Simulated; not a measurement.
# TlBr (Pm-3m): a volume series of phonon spectra

Wanted: mode Grüneisen parameters of TlBr and a free-energy fit over volumes.

Main program and level: unnamed code; DFT PBE, scalar-relativistic, plane waves, PAW.

## 1. The starting structure

The structure is cubic, space group Pm-3m (No. 221). Conventional cell: a = 3.980 Å, b = 3.980 Å, c = 3.980 Å, α = 90.00°, β = 90.00°, γ = 90.00°. Nearest to Tl lie 8 Br at 3.45 Å. Nearest to Br lie 8 Tl at 3.45 Å. Farther neighbours and most contacts between anions are not listed.

Structure file:

```cif
data_structure
_symmetry_space_group_name_H-M 'P 1'
_symmetry_Int_Tables_number 1
_cell_length_a 3.9800
_cell_length_b 3.9800
_cell_length_c 3.9800
_cell_angle_alpha 90.000
_cell_angle_beta 90.000
_cell_angle_gamma 90.000
_cell_volume 63.04
loop_
_atom_site_label
_atom_site_type_symbol
_atom_site_fract_x
_atom_site_fract_y
_atom_site_fract_z
_atom_site_occupancy
Tl1 Tl 0.00000 0.00000 0.00000 1
Br2 Br 0.50000 0.50000 0.50000 1
```

## 2. Probe on a coarse mesh

Before spending time, one coarse run tells the gap and the pressure of the starting cell.

The input, input.yaml:

```yaml
crystal:
  lattice:
    - [3.98, 0.0, 0.0]
    - [0.0, 3.98, 0.0]
    - [0.0, 0.0, 3.98]
  atoms:
    - { symbol: Tl, position: [0.0, 0.0, 0.0] }
    - { symbol: Br, position: [0.5, 0.5, 0.5] }
kpoints:
  mp_grid: { grid: [4, 4, 4] }
hamiltonian:
  xc: pbe
scf:
  occupations: { method: gaussian, width: 0.1 }
output:
  forces: true
  stress: true
  eigenvalues: true
```

On the command line:

```
dft run input.yaml --threads 2 --pin off --max-ram 5120MiB --backend cpu --events-out ev --progress --plain --runs-dir out
```

Numbers of over 12 decimals in the logs are rounded to 6 here.

Log:

```text
Engine: dft, aarch64-unknown-linux-gnu
Pseudopotentials: kind: paw
Pseudopotential: Tl, paw, valence charge 13, recommended cutoff 420 eV (normal), Tl.paw
Pseudopotential: Br, paw, valence charge 7, recommended cutoff 420 eV (normal), Br.paw
Functional definition: PBE
  parameter kappa = 0.804
  parameter beta = 0.066725
  exchange = pbe_x(kappa = kappa, mu = beta*pi^2/3)
  correlation = pbe_c(beta = beta)
Crystal: 2 atoms, lattice volume = 63.045 Å³
Basis set: ecut = 420 eV, 1237 PW (Γ), exchange–correlation on 54×54×54 points (8 copies of the dense FFT grid, shifted against one another)
Bands: 14, of which v1, the nominal top of the filled ones, is band 10 counted from 1 (9 counted from 0)
Symmetry: 48 space group operations
Space group: Pm-3m (ITA 221), of the structure as read, at distance tolerance 4.0e-5 Å
k-points: 10 of 64
Non-local potential: Tl, projectors of the file, l = 0: 2, l = 1: 2, l = 2: 2, l = 3: 1
Non-local potential: Br, projectors of the file, l = 0: 2, l = 1: 2, l = 2: 2
PAW form: soft (Blöchl's): semilocal exchange-correlation on the pseudo side does not see the compensation charge
PAW one-centre angular grid: Tl, 590 points (default); XC on 64 Gauss nodes
PAW one-centre angular grid: Br, 110 points (default); XC on 64 Gauss nodes
Initial density: superposition of atomic densities (neutral atoms: chi_scale 0, normalization atom), corrected by the library's trained network
Initial wavefunctions: pseudopotential atomic-orbital guess
Functional: x = pbe(κ = 0.804, μ = 0.219515), c = pbe(β = 0.066725)
SCF iter   1: F=—  HF=-14228.982954 eV  |F-HF|=—  |Δ(HF+E_count)|=         —  Δρ=8.54e-4  dr2=9.08e-4  ethr=1.77e-3  ⟨swp⟩=6.2  Hψ=792  notcnv=0
preconditioner: auto → Resta (q_TF=auto, 2.253 Å⁻¹)  ε∞=3.6  [insulator: Δε(μ)=1.850 eV  Ē_g=13.064 eV  σ=0.100 eV  W_gap=1.00  n_scr=18 (ndim 8)  ℏωp=20.9 eV  f_vac=0.000  D(μ)=0.00/eV (n_scr^D=0)  ε∞_Penn≈3.6]
SCF iter   2: F=—  HF=-14228.982040 eV  |F-HF|=—  |Δ(HF+E_count)|=   9.14e-4  Δρ=5.51e-4  dr2=3.67e-4  ethr=4.54e-6  ⟨swp⟩=3.1  Hψ=376  notcnv=0
SCF iter   3: F=—  HF=-14228.981966 eV  |F-HF|=—  |Δ(HF+E_count)|=   7.44e-5  Δρ=3.26e-4  dr2=1.29e-4  ethr=1.84e-6  ⟨swp⟩=1.0  Hψ=140  notcnv=0
SCF iter   4: F=—  HF=-14228.981946 eV  |F-HF|=—  |Δ(HF+E_count)|=   1.97e-5  Δρ=5.61e-5  dr2=1.45e-6  ethr=6.43e-7  ⟨swp⟩=2.0  Hψ=240  notcnv=0
SCF iter   5: F=—  HF=-14228.981956 eV  |F-HF|=—  |Δ(HF+E_count)|=   1.01e-5  Δρ=2.39e-5  dr2=7.55e-7  ethr=7.24e-9  ⟨swp⟩=2.1  Hψ=241  notcnv=0
SCF iter   6: F=—  HF=-14228.981956 eV  |F-HF|=—  |Δ(HF+E_count)|=   7.83e-8  Δρ=1.89e-5  dr2=4.87e-7  ethr=3.78e-9  ⟨swp⟩=1.0  Hψ=140  notcnv=0
SCF iter   7: F=—  HF=-14228.981956 eV  |F-HF|=—  |Δ(HF+E_count)|=   7.73e-8  Δρ=1.35e-5  dr2=2.50e-7  ethr=2.43e-9  ⟨swp⟩=1.0  Hψ=140  notcnv=0
SCF iter   8: F=-14228.981956 eV  HF=-14228.981956 eV  |F-HF|=5.67e-8  |Δ(HF+E_count)|=   5.55e-8  Δρ=7.32e-6  dr2=7.42e-8  ethr=5.00e-10  ⟨swp⟩=3.3  Hψ=526  notcnv=0
SCF 1 converged in 8 iterations: F = -14228.981956 eV  dr2 = 7.42e-8
  greatest PAW one-centre occupation: 0.967 electrons in one spin orbital (limit 2), on the Tl atom at site 0 (counted from 0), in its partial waves of l = 2
SCF converged after 8 iterations
Free energy (F): -14228.981956 eV
Harris-Foulkes:  -14228.981956 eV  (|F-HF|=5.67e-8)
Internal energy: -14228.981956 eV  (E = F + TS)
E sigma→0 (E₀):  -14228.981956 eV
Fermi energy:    6.088026 eV
--- Per-component energies (eV) ---
  E_band       = -41.502656
  E_kinetic    = 464.819930
  E_local      = -1221.670445  (includes V_loc(G=0)·N_el)
  E_nonlocal   = 388.132094
  E_hartree    = 426.864125
  E_xc         = -495.669298
  E_vxc        = -245.851542  (∫ρ·V_xc dr)
  E_paw        = -12408.507765  (= ΣΔE_a)
  E_vpaw       = -280.659476  (= ΣTr[D̂ρ^β])
  E_aug_tail   = 0.000033  (compensation charges beyond the density's cutoff)
  E_ewald      = -1382.950630
  E_smearing   = -0.000000  (= −TS)
  E_closure    = -0.000000  (closes the sum)
  Σ components = -14228.981956   (vs F -14228.981956, Δ=0.00e0)
--- Forces (eV/Å), atoms counted from 1 ---
  atom   1  Tl     0.00000000    -0.00000000    -0.00000000
  atom   2  Br     0.00000000    -0.00000000    -0.00000000
  max |Σ_I F_I| component: 4.80e-30 eV/Å
--- Stress (GPa, compression-positive) ---
        1.356230       0.000000       0.000000
        0.000000       1.356230       0.000000
        0.000000       0.000000       1.356230
  P = ⅓ Tr σ = 1.3562 GPa (13.562 kbar)
--- Band table (eV; the first three rows and the last of 10) ---
  k-point 0: bands = [... 6 lower, 0.5087, 3.8585, 3.8585, 3.8585, 12.1672, 12.1672, 12.3811, 12.3811]
  k-point 1: bands = [... 6 lower, 0.0540, 4.0947, 4.0947, 4.2411, 9.2361, 11.6400, 11.6400, 12.5432]
  k-point 2: bands = [... 6 lower, -0.3793, 4.3597, 4.3597, 5.1636, 7.0124, 10.9191, 10.9191, 13.1660]
  k-point 9: bands = [... 6 lower, 2.4050, 3.2411, 3.2411, 3.2411, 7.2948, 7.2948, 7.2948, 17.9699]
```

Run time: 1.1 s. Hardware: 2 threads of Arm Neoverse V1, shared host; peak memory 0.27 GiB; 1.4 s of CPU time.

In the SCF lines HF is the Harris–Foulkes energy and dr2 the Hartree energy of the density residual, in eV; the loop may stop once dr2 is under the threshold and the program's other checks hold. Hψ counts applications of the Hamiltonian.

A gap read on the k-mesh alone can miss the band edges.

Numbers from this step:

* pressure: 1.356 GPa
* gap on the k-mesh: 1.849 eV
* volume per atom: 31.52 Å³

The start is under 1.4 GPa at this level and looks like an insulator or semiconductor on this mesh.

## 3. Relaxation

The vibrations must be taken about the equilibrium of this functional, not about the starting cell, so the structure is relaxed.

input.yaml, the sections that differ from step 2:

```yaml
kpoints:
  mp_grid: { grid: [8, 8, 8] }
scf:
  occupations: { method: gaussian, width: 0.02 }
output:
  forces: true
  stress: true
  eigenvalues: true
  write_density: true
  write_potential: true
  elf: true
  volumetric_format: npy
relax:
  adjacent_minimum: "off"
  f_tol: 0.005
  max_steps: 80
  cell: { stress_tol: 0.05 }
# crystal, hamiltonian: as in step 2
```

Log:

```text
[...]
Crystal: 2 atoms, lattice volume = 63.045 Å³
Basis set: ecut = 420 eV, 1237 PW (Γ), exchange–correlation on 54×54×54 points (8 copies of the dense FFT grid, shifted against one another)
Bands: 14, of which v1, the nominal top of the filled ones, is band 10 counted from 1 (9 counted from 0)
Symmetry: 48 space group operations
[...]
k-points: 35 of 512
[...]
SCF iter   1: F=—  HF=-14228.994758 eV  |F-HF|=—  |Δ(HF+E_count)|=         —  Δρ=5.38e-4  dr2=2.78e-4  ethr=1.77e-3  ⟨swp⟩=6.6  Hψ=2839  notcnv=0
[...]
SCF iter  10: F=-14228.993958 eV  HF=-14228.993958 eV  |F-HF|=2.91e-10  |Δ(HF+E_count)|=   2.07e-7  Δρ=8.27e-7  dr2=5.00e-10  ethr=5.00e-10  ⟨swp⟩=7.0  Hψ=3351  notcnv=0
SCF 1 converged in 10 iterations: F = -14228.993958 eV  dr2 = 5.00e-10
[...]
relax step   1: F+E_penalty+E_count = -14228.99395815 eV  Δ(F+E_penalty+E_count) = +0.000e0 eV  max|allowed force component| = 4.207e-30 eV/Å  Δτ_max = 0.0000 Å  P = +1.229 GPa  Ω = 63.045 Å³  (10 SCF iters, dr2 threshold 1.00e-7 eV, accepted)
Crystal: 2 atoms, lattice volume = 64.972 Å³
Basis set: ecut = 420 eV, 1309 PW (Γ), exchange–correlation on 54×54×54 points (8 copies of the dense FFT grid, shifted against one another)
[...]
iter 1 solved again at ethr=7.59e-6 eV; its pass at ethr=3.10e-3 eV (dr2=1.52e-3 eV) is discarded
[...]
SCF iter   5: F=-14229.003986 eV  HF=-14229.003986 eV  |F-HF|=1.17e-8  |Δ(HF+E_count)|=   3.23e-7  Δρ=5.91e-6  dr2=2.36e-8  ethr=1.00e-9  ⟨swp⟩=10.5  Hψ=3748  notcnv=0
SCF 2 converged in 5 iterations: F = -14229.003986 eV  dr2 = 2.36e-8
relax step   2: F+E_penalty+E_count = -14229.00398639 eV  Δ(F+E_penalty+E_count) = -1.003e-2 eV  max|allowed force component| = 5.555e-30 eV/Å  Δτ_max = 0.0000 Å  P = +0.509 GPa  Ω = 64.972 Å³  energy of the carried Pulay correction = -2.912e-4 eV  (5 SCF iters, dr2 threshold 2.00e-7 eV, accepted)
Crystal: 2 atoms, lattice volume = 66.405 Å³
[...]
SCF iter   4: F=-14229.006239 eV  HF=-14229.006239 eV  |F-HF|=1.75e-7  |Δ(HF+E_count)|=   2.22e-6  Δρ=1.55e-5  dr2=1.35e-7  ethr=1.00e-9  ⟨swp⟩=8.4  Hψ=4169  notcnv=0
SCF 3 converged in 4 iterations: F = -14229.006239 eV  dr2 = 1.35e-7
relax step   3: F+E_penalty+E_count = -14229.00623918 eV  Δ(F+E_penalty+E_count) = -2.253e-3 eV  max|allowed force component| = 1.076e-30 eV/Å  Δτ_max = 0.0000 Å  P = +0.051 GPa  Ω = 66.405 Å³  energy of the carried Pulay correction = -4.986e-4 eV  (4 SCF iters, dr2 threshold 2.00e-7 eV, accepted)
[...]
relax step   4: F+E_penalty+E_count = -14229.00624365 eV  Δ(F+E_penalty+E_count) = -4.466e-6 eV  max|allowed force component| = 2.235e-30 eV/Å  Δτ_max = 0.0000 Å  P = +0.003 GPa  Ω = 66.570 Å³  energy of the carried Pulay correction = -5.220e-4 eV  (4 SCF iters, dr2 threshold 6.60e-9 eV, accepted)
Basis set: ecut = 420 eV, 1309 PW (Γ), exchange–correlation on 60×60×60 points (8 copies of the dense FFT grid, shifted against one another)
[...]
SCF iter   1: F=—  HF=-14229.006726 eV  |F-HF|=—  |Δ(HF+E_count)|=         —  Δρ=6.79e-5  dr2=4.86e-7  ethr=7.03e-6  ⟨swp⟩=2.3  Hψ=4042  notcnv=0
eigensolver tolerance schedule: the retry pair's looser diagonalisation over-reported the residual by 2893.33 of it (diagonalisation noise at an unbounded share of the residual, at the tolerance the schedule requests for it); recorded, not acted on — ethr = c·dr2/N_el stays at c = 1.0e-1
[...]
SCF iter   2: F=—  HF=-14229.006730 eV  |F-HF|=—  |Δ(HF+E_count)|=   4.90e-6  Δρ=3.54e-5  dr2=1.27e-7  ethr=2.43e-9  ⟨swp⟩=3.2  Hψ=1162  notcnv=0
[...]
SCF iter   5: F=-14229.006732 eV  HF=-14229.006732 eV  |F-HF|=4.37e-11  |Δ(HF+E_count)|=  8.77e-10  Δρ=2.69e-7  dr2=1.96e-11  ethr=1.00e-12  ⟨swp⟩=6.4  Hψ=2444  notcnv=0
SCF 5 converged in 5 iterations: F = -14229.006732 eV  dr2 = 1.96e-11
relax step   5: F+E_penalty+E_count = -14229.00673177 eV  Δ(F+E_penalty+E_count) = -4.881e-4 eV  max|allowed force component| = 5.391e-30 eV/Å  Δτ_max = 0.0000 Å  P = -0.002 GPa  Ω = 66.570 Å³  stress off target by 1.73e-3 GPa  SCF on the basis re-selected at this cell (its energy is not comparable with the rows above)  (5 SCF iters)
basis re-selected at this cell: Δ(F+E_penalty+E_count) = -4.881e-4 eV, ΔP = -0.004 GPa vs the last step (what re-selecting the basis moved, of the pressure what is left beyond the Pulay correction that the steps carried, after the strain that the cell walked since its last selection, with what the two solves' SCF thresholds leave and, on support functions, any second-order correction that the steps lacked; it is no measure of the basis error at this ecutwfc). The dense FFT grid was sized anew with the basis: this SCF ran on 30×30×30 points, the steps before it on 27×27×27, so part of this shift can come from that change (see relax.cell in the input reference). [rest of the remark cut]
SCF converged after 5 iterations
Free energy (F): -14229.006732 eV
[...]
Internal energy: -14229.006732 eV  (E = F + TS)
E sigma→0 (E₀):  -14229.006732 eV
Fermi energy:    5.437302 eV
[...]
--- Stress (GPa, compression-positive) ---
       -0.001725      -0.000000      -0.000000
       -0.000000      -0.001725      -0.000000
       -0.000000      -0.000000      -0.001725
  P = ⅓ Tr σ = -0.0017 GPa (-0.017 kbar)
--- Band table (eV; the first three rows and the last of 35) ---
  k-point 0: bands = [... 6 lower, -0.0765, 3.3644, 3.3644, 3.3644, 11.4832, 11.4832, 11.4832, 11.5939]
  k-point 1: bands = [... 6 lower, -0.1789, 3.4238, 3.4238, 3.4266, 10.1351, 11.2966, 11.2966, 11.6929]
  k-point 2: bands = [... 6 lower, -0.4282, 3.5744, 3.5744, 3.6656, 8.5000, 10.8460, 10.8460, 11.9786]
  k-point 34: bands = [... 6 lower, 1.6738, 2.7796, 2.7796, 2.7796, 6.7926, 6.7926, 6.7926, 16.9391]
--- Relaxed structure (4 steps of the walk, 4 accepted, 1 SCFs on fresh bases) ---
  F+E_penalty+E_count = -14229.00673177 eV   max|allowed force component| = 5.391e-30 eV/Å   (the final SCF, on the basis selected at the relaxed cell)
  cell:  # Å, volume = 66.5698 Å³
    - [4.052836, 0, 0]
    - [0, 4.052836, 0.0]
    - [0, 0.0, 4.052836]
  atoms:
    - { symbol: Tl, position: [0, 0, 0] }
    - { symbol: Br, position: [0.500000, 0.500000, 0.500000] }
```

Run time: 6.2 s. Hardware: 2 threads; peak memory 0.34 GiB.

Relaxation path:

| step | energy less that of the first step (eV) | largest force component (eV/Å) | pressure (GPa) | volume (Å³) |
| --- | --- | --- | --- | --- |
| 1 | 0.0000 | 0.0000 | 1.23 | 63.04 |
| 2 | -0.0100 | 0.0000 | 0.51 | 64.97 |
| 3 | -0.0123 | 0.0000 | 0.05 | 66.40 |
| 4 | -0.0123 | 0.0000 | 0.00 | 66.57 |
| 5* | -0.0128 | 0.0000 | 0.00 | 66.57 |

Relaxation steps marked * repeat the geometry before them on a plane-wave basis chosen anew for their cell, so energy and pressure can jump there.

The run keeps the 48 symmetry operations that it works with, so distortions that break them were not tested.

| conventional cell, symmetrised | before | after | change |
| --- | --- | --- | --- |
| a (Å) | 3.980 | 4.053 | +1.8 % |
| b (Å) | 3.980 | 4.053 | +1.8 % |
| c (Å) | 3.980 | 4.053 | +1.8 % |
| volume (Å³/atom) | 31.52 | 33.28 | +5.6 % |

Final coordinates:

```cif
data_structure
_symmetry_space_group_name_H-M 'P 1'
_symmetry_Int_Tables_number 1
_cell_length_a 4.0528
_cell_length_b 4.0528
_cell_length_c 4.0528
_cell_angle_alpha 90.000
_cell_angle_beta 90.000
_cell_angle_gamma 90.000
_cell_volume 66.57
loop_
_atom_site_label
_atom_site_type_symbol
_atom_site_fract_x
_atom_site_fract_y
_atom_site_fract_z
_atom_site_occupancy
Tl1 Tl 0.00000 0.00000 0.00000 1
Br2 Br 0.50000 0.50000 0.50000 1
```

Numbers from this step:

```
pressure          : -0.001725 GPa
gap on the k-mesh : 1.994 eV
volume per atom   : 33.28 Å³
```

ELF in the ac plane at fractional y = 0.500, with atoms of Br within 0.2 Å of it. It is the smooth field of the valence electrons, not physical close to the nuclei.

Ten even steps from '0' (0.00) to '9' (0.87), each cell a mean:
```
00000011100000
00002345431000
00136888875200
00268999997510
01589987999730
01699821499841
02799600179851
01699700289841
01589976899830
00379999998620
00147899986300
00013567652100
00000112110000
00000000000000
```
Columns run along a (4.1 Å), rows up along c (4.1 Å). Atoms in or near the plane, at fractional coordinates: Br at (0.50, 0.50).

Electrostatic potential energy in the ac plane at fractional y = 0.500, with atoms of Br within 0.2 Å of it. With pseudopotentials it is smooth inside the atoms' cores, unlike the true potential.

Ten even steps from '_' (-67 eV) to '@' (10 eV), each cell a mean:
```
@@@@@@@@@@@@@@@@@@@@@@@@@@@@
@@@@@@@@@@@@@@@@@@@@@@@@@@@@
@@@@@@@@@@@@@@@@@@@@@@@@@@@@
@@@@@@@@@@@@%%##%%@@@@@@@@@@
@@@@@@@@%%**--::==##@@@@@@@@
@@@@@@@@##--____..==%%@@@@@@
@@@@@@@@**..______::##@@@@@@
@@@@@@@@**::______--%%@@@@@@
@@@@@@@@%%++::..--**@@@@@@@@
@@@@@@@@@@%%****##%%@@@@@@@@
@@@@@@@@@@@@@@@@@@@@@@@@@@@@
@@@@@@@@@@@@@@@@@@@@@@@@@@@@
@@@@@@@@@@@@@@@@@@@@@@@@@@@@
@@@@@@@@@@@@@@@@@@@@@@@@@@@@
```
Columns run along a (4.1 Å; values clipped at the 3rd and 97th percentile), rows up along c (4.1 Å). Atoms in or near the plane, at fractional coordinates: Br at (0.50, 0.50).

Valence density in the ac plane at fractional y = 0.500, with atoms of Br within 0.2 Å of it. It is the smooth field of the valence electrons, not physical close to the nuclei.

Ten even steps from '0' (0.0 e/Å³) to '9' (1.1 e/Å³), each cell a mean:
```
00000000000000
00000000000000
00001122210000
00002456531000
00015899973100
00127976995200
00138931696200
00137953795200
00025899984100
00013578752100
00001233210000
00000011100000
00000000000000
00000000000000
```
Columns run along a (4.1 Å), rows up along c (4.1 Å). Atoms in or near the plane, at fractional coordinates: Br at (0.50, 0.50).

The relaxation ends with a pressure of 0.00 GPa.

## 4. Relaxing to small residual forces and stress

The relaxation is repeated with tighter thresholds on force and stress, since phonons are sensitive to what is left; a change of mesh or smearing in the input moves the cell too.

The input, input.yaml:

```yaml
crystal:
  lattice:
    - [4.0528356198, 0.0, 0.0]
    - [0.0, 4.0528356198, 0.0]
    - [0.0, 0.0, 4.0528356198]
  atoms:
    - { symbol: Tl, position: [0.0, 0.0, 0.0] }
    - { symbol: Br, position: [0.5, 0.5, 0.5] }
kpoints:
  mp_grid: { grid: [8, 8, 8] }
hamiltonian:
  xc: pbe
scf:
  occupations: { method: fixed }
output:
  forces: true
  stress: true
  eigenvalues: true
relax:
  adjacent_minimum: "off"
  f_tol: 0.001
  max_steps: 60
  cell: { stress_tol: 0.01 }
```

Log:

```text
[...]
Crystal: 2 atoms, lattice volume = 66.570 Å³
Basis set: ecut = 420 eV, 1309 PW (Γ), exchange–correlation on 60×60×60 points (8 copies of the dense FFT grid, shifted against one another)
Bands: 14, of which v1, the nominal top of the filled ones, is band 10 counted from 1 (9 counted from 0)
Symmetry: 48 space group operations
[...]
k-points: 35 of 512
[...]
k-point 34: bands = [... 6 lower, 1.6738, 2.7796, 2.7796, 2.7796, 6.7926, 6.7926, 6.7926, 16.9391]
--- Relaxed structure (1 steps of the walk, 1 accepted, 1 SCFs on fresh bases) ---
[...]
cell:  # Å, volume = 66.5698 Å³
    - [4.0528356198, 0.0, 0.0]
    - [0.0, 4.0528356198, 0.0]
    - [0.0, 0.0, 4.0528356198]
  atoms:
    - { symbol: Tl, position: [0.0, 0.0, 0.0] }
    - { symbol: Br, position: [0.5, 0.5, 0.5] }
[key lines of the parts left out:]
SCF converged after 8 iterations
Free energy (F): -14229.006732 eV
Fermi energy:    4.440410 eV
P = ⅓ Tr σ = -0.0017 GPa (-0.017 kbar)
```

It took 3.5 s on 2 threads; peak memory 0.33 GiB.

Little changed from the start: no atom moved by 0.005 Å and no cell edge by 0.1 %.

Numbers from this step:

```yaml
pressure: -0.001722 GPa
```

The residual pressure is -0.0017 GPa, small enough for phonons.

(Part 1 of 4 ends here.)

[Logs are printed without paths, hosts, clocks, repeated set-up lines and the standing remarks that a program may print on its own settings, such as how far it seeks lower states.]

[Hosts, paths, dates, database ids (printed as entryN), source tags and the programs' standing remarks are cut or masked in the printed files.]

[A step with changed settings may run another functional than the one named; its input shows which.]

[Of the runs on displaced cells, only some may be shown.]
